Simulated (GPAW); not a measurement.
Computed results, one entry a study.

```json
{"subject": "Quasiparticle gap of SrMg2Sb2 (P-3m1) in GPAW", "lattice_ang": [[4.7, -0.0, 0.0], [-2.35, 4.0703, 0.0], [0.0, 0.0, 7.83]], "atoms": [["Sr", 0.0, 0.0, 0.0], ["Mg", 0.3333, 0.6667, 0.6286], ["Mg", 0.6667, 0.3333, 0.3714], ["Sb", 0.3333, 0.6667, 0.2571], ["Sb", 0.6667, 0.3333, 0.7429]], "method": "DFT, LDA, plane waves, PAW (and 1 further level or step)", "program": "GPAW 26.7.0", "settings_of_one_run": "cutoff 450 eV, GPAW PAW setups 1.2.1 data release, 3×3×2 k-mesh, nbands 96", "cost": "3 runs, 99 s in all on 4 MPI ranks of Arm Neoverse V1, shared host (the runs of this entry)", "notes": "The cell and positions come from the Crystallography Open Database and are kept as given unless a step says otherwise. Limits: no spin-orbit coupling. Only 2 of the mesh’s irreducible points were corrected, so a valley elsewhere could overtake. Bands and cutoff are finite, so the gap is not at the basis limit. The miss can reach some tenths of an eV and take either sign; the mesh is an error of its own. The 3×3×2 mesh is coarse for this cell, which bears on the long-range parts of exchange and screening.", "results": {"lda_gap": "0.94 eV, indirect", "g0w0_gap_on_the_mesh": "1.60 eV", "g0w0_gap_over_the_zone_rigid_shift": "1.32 eV", "gw_settings": "3×3×2 mesh, 86 bands, screening to 40 eV, Godby-Needs plasmon pole", "known_limits": "not at the basis limit; no spin-orbit coupling; coarse k mesh"}}
```

[Paths, hosts, dates, memory and timing lines, banners, echoed tables and standing remarks are left out of the program output.]

[Logs are printed without paths, hosts, clocks, repeated set-up lines and the standing remarks that a program may print on its own settings, such as how far it seeks lower states.]

[Runs of the session that timed out or met a known fault of the program may be left out.]

[Hosts, paths, dates, database ids (printed as entryN), source tags and the programs' standing remarks are cut or masked in the printed files.]
